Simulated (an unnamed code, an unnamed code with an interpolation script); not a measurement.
# Al2ZnSe4 (I-4): what limits a Wannier interpolation of GW, part 2 of 2

Aim: vary the Wannier model and the GW settings for Al2ZnSe4 (I-4) and see what the interpolated bands lose.

unnamed code; maximally localised Wannier functions, LDA, plane waves, PAW; PAW set soft_1. Known limits of the many-body steps: not at the basis limit; no spin-orbit coupling; coarse k mesh.

So far. Step 2 (Wannier model on 8×8×8): Near the gap the model misses directly solved bands by 3.6 meV r.m.s. and by 82 meV at most in the window tested. This tests the starting bands, not the corrections carried with them. Step 5 (G0W0: 4×4×4 mesh, 688 empty bands, screening to 150 eV …): The G0W0 gap on the mesh is 3.607 eV.

## Step 6: G0W0: 2×2×2 mesh, 688 empty bands, screening to 150 eV, PAW set soft_1 files

Level of this step: G0W0 on LDA, plane waves, PAW; PAW set soft_1 (unnamed code).

File input.yaml:

```yaml
crystal:
  lattice:
    - [-2.7515, 2.7515, 5.45]
    - [2.7515, -2.7515, 5.45]
    - [2.7515, 2.7515, -5.45]
  atoms:
    - { symbol: Al, position: [0.75, 0.25, 0.5] }
    - { symbol: Al, position: [0.5, 0.5, 0.0] }
    - { symbol: Zn, position: [0.0, 0.0, 0.0] }
    - { symbol: Se, position: [0.38, 0.39, 0.51] }
    - { symbol: Se, position: [0.61, 0.12, 0.99] }
    - { symbol: Se, position: [0.88, 0.87, 0.49] }
    - { symbol: Se, position: [0.13, 0.62, 0.01] }
kpoints:
  mp_grid: { grid: [2, 2, 2] }
hamiltonian:
  xc: lda
  pseudopotentials: { kind: paw, paw: { folder: soft_1 }, xc_functional: pbe }
scf:
  occupations: { method: fixed }
gw:
  n_empty_bands: 688
  ecut_chi: 150.0
  qp_bands: [v12, c6]
  screening: { model: contour_deformation }
```

Started as:

```bash
dft run input.yaml --threads 2 --pin off --max-ram 92160MiB --backend cuda --events-out ev --progress --plain --runs-dir out --devices 1 --max-vram 13GiB
```

Numbers of over 12 decimals in the logs are rounded to 6 here.

The program printed:

```text
GPUs: using 1 of 1 available (devices: 1).
[...]
GPU FFT provider: cuFFT
GPU libraries: cuBLAS 13.8.2, cuFFT 12.4.0, cuSOLVER 12.3.4
Crystal: 7 atoms, lattice volume = 165.042 Å³
Basis set: ecut = 420 eV, 3219 PW (Γ)
Bands: 50, of which v1, the nominal top of the filled ones, is band 41 counted from 1 (40 counted from 0)
Symmetry: 4 space group operations
[...]
k-points: 4 of 8
[...]
0    37      3.7560   -17.5892     2.3378   -14.5349  0.7439     3.0264     3.0396  root
[...]
3    44      8.4128    -7.4006    -4.1048   -12.0240  0.7810     8.9362     8.9314  root
     3    45      8.8553    -6.9062    -4.1311   -11.5003  0.7798     9.3223     9.3183  root
     3    46      9.3635    -7.5798    -4.2578   -12.3178  0.7750     9.8482     9.8437  root
     3    47      9.5187    -8.5995    -4.4078   -13.6208  0.7702    10.1400    10.1322  root
[key lines of the parts left out:]
SCF converged after 9 iterations
Free energy (F): -25810.510156 eV
Fermi energy:    5.384610 eV
```

It took 14 s on 1 × NVIDIA H100 80GB HBM3 (shared by 6 runs) with 2 threads of AMD EPYC 7R13 (Zen 3), shared host; peak memory 1.5 GiB.

The G0W0 gap on the mesh is 3.487 eV.

## Step 7: G0W0: 4×4×4 mesh, 319 empty bands, screening to 90 eV, PAW set soft_1 files

input.yaml: that of step 6 with these lines changed.

```diff
@@ -14,3 +14,3 @@
 kpoints:
-  mp_grid: { grid: [2, 2, 2] }
+  mp_grid: { grid: [4, 4, 4] }
 hamiltonian:
@@ -21,4 +21,4 @@
 gw:
-  n_empty_bands: 688
-  ecut_chi: 150.0
+  n_empty_bands: 319
+  ecut_chi: 90
   qp_bands: [v12, c6]
```

The program printed:

```text
GPUs: using 1 of 1 available (devices: 1).
[...]
GPU FFT provider: cuFFT
GPU libraries: cuBLAS 13.8.2, cuFFT 12.4.0, cuSOLVER 12.3.4
Crystal: 7 atoms, lattice volume = 165.042 Å³
Basis set: ecut = 420 eV, 3219 PW (Γ)
Bands: 50, of which v1, the nominal top of the filled ones, is band 41 counted from 1 (40 counted from 0)
Symmetry: 4 space group operations
[...]
k-points: 14 of 64 (time reversal used)
[...]
0    37      3.7434   -17.4498     2.3031   -14.5443  0.7567     3.1341     3.1410  root
[...]
13    44      8.4076    -7.5635    -3.7546   -12.0317  0.7973     9.1271     9.1212  root
    13    45      8.8524    -7.0739    -3.8060   -11.5150  0.7961     9.4925     9.4876  root
    13    46      9.3570    -7.6913    -3.9259   -12.3156  0.7905    10.0621    10.0554  root
    13    47      9.5148    -8.7478    -4.0553   -13.6324  0.7857    10.3539    10.3441  root
[key lines of the parts left out:]
SCF converged after 9 iterations
Free energy (F): -25810.674157 eV
Fermi energy:    5.370301 eV
```

Run time: 69 s. Hardware: 1 × NVIDIA H100 80GB HBM3 (shared by 6 runs) with 2 threads; peak memory 1.6 GiB.

The G0W0 gap on the mesh is 3.561 eV.

## Step 8: G0W0: 4×4×4 mesh, 688 empty bands, screening to 150 eV, plasmon pole, PAW set soft_1 files

input.yaml: that of step 7 with these lines changed.

```diff
@@ -21,5 +21,5 @@
 gw:
-  n_empty_bands: 319
-  ecut_chi: 90
+  n_empty_bands: 688
+  ecut_chi: 150.0
   qp_bands: [v12, c6]
-  screening: { model: contour_deformation }
+  screening: { model: godby_needs }
```

The program printed:

```text
GPUs: using 1 of 1 available (devices: 1).
[...]
GPU FFT provider: cuFFT
GPU libraries: cuBLAS 13.8.2, cuFFT 12.4.0, cuSOLVER 12.3.4
Crystal: 7 atoms, lattice volume = 165.042 Å³
Basis set: ecut = 420 eV, 3219 PW (Γ)
Bands: 50, of which v1, the nominal top of the filled ones, is band 41 counted from 1 (40 counted from 0)
Symmetry: 4 space group operations
[...]
k-points: 14 of 64 (time reversal used)
[...]
0    37      3.7434   -17.4498     2.1101   -14.5443  0.7840     2.9432     2.9480  root
[...]
13    44      8.4076    -7.5635    -3.8512   -12.0317  0.8103     9.0269     9.0246  root
    13    45      8.8524    -7.0739    -3.8923   -11.5150  0.8098     9.4033     9.4013  root
    13    46      9.3570    -7.6913    -4.0361   -12.3156  0.8067     9.9476     9.9452  root
    13    47      9.5148    -8.7478    -4.1539   -13.6324  0.8022    10.2492    10.2455  root
[key lines of the parts left out:]
SCF converged after 9 iterations
Free energy (F): -25810.674157 eV
Fermi energy:    5.370301 eV
```

It took 8.5 min on 1 × NVIDIA H100 80GB HBM3 (shared by 6 runs) with 2 threads; peak memory 6.6 GiB; 15 min of CPU time.

The G0W0 gap on the mesh is 3.611 eV.

## Step 9: Interpolated results

Times are wall times on 1 × NVIDIA H100 80GB HBM3 (shared by 6 runs) with 2 threads of AMD EPYC 7R13 (Zen 3), shared host, good to a factor of about two.

```
GW mesh  empty bands  cutoff (eV)            frequency  gap on mesh (eV)  gap over zone (eV)  direct gap (eV)  valence width (eV)  GW time
  4×4×4          688          150  contour deformation             3.607               3.594            3.607               5.651  3.6 min
  2×2×2          688          150  contour deformation             3.487               3.469            3.497               5.667     14 s
  4×4×4          319           90  contour deformation             3.561               3.550            3.561               5.817     69 s
  4×4×4          688          150         plasmon pole             3.611               3.600            3.611               5.817  8.5 min
```

## Step 10: Results

| Item | Value |
| --- | --- |
| 4×4×4 mesh, 688 empty bands, screening to 150 eV, PAW set soft_1 files | 3.59 eV |
| 2×2×2 mesh, 688 empty bands, screening to 150 eV, PAW set soft_1 files | 3.47 eV |
| 4×4×4 mesh, 319 empty bands, screening to 90 eV, PAW set soft_1 files | 3.55 eV |
| 4×4×4 mesh, 688 empty bands, screening to 150 eV, plasmon pole, PAW set soft_1 files | 3.60 eV |

The largest change, −0.12 eV in the gap over the zone, comes with 2×2×2 mesh, 688 empty bands, screening to 150 eV, PAW set soft_1 files. The first run is a reference, not a converged one, and where a row moves several settings no single cause can be named. Rows on another GW mesh add that mesh's corrections to the bands of the one model. With 2×2×2 mesh, 688 empty bands, screening to 150 eV, PAW set soft_1 files the gap over the zone moves by −0.12 eV and that on the mesh by −0.12 eV. With 4×4×4 mesh, 319 empty bands, screening to 90 eV, PAW set soft_1 files the gap over the zone moves by −0.04 eV and that on the mesh by −0.05 eV. With 4×4×4 mesh, 688 empty bands, screening to 150 eV, plasmon pole, PAW set soft_1 files the gap over the zone moves by +0.01 eV and that on the mesh by +0.004 eV. Gaps over the zone and on the mesh differ where an edge lies off the mesh, or where a GW run starts from another density: the starting gap over the zone is 2.187 eV, on the GW meshes it is 2.187 eV and 2.177 eV. The many-body steps are scalar-relativistic: spin-orbit coupling is not in them.

[Paths, hosts, dates, memory and timing lines, banners, echoed tables and standing remarks are left out of the program output.]

[Logs are printed without paths, hosts, clocks, repeated set-up lines and the standing remarks that a program may print on its own settings, such as how far it seeks lower states.]

[Runs of the session that timed out or met a known fault of the program may be left out.]

[Hosts, paths, dates, database ids (printed as entryN), source tags and the programs' standing remarks are cut or masked in the printed files.]
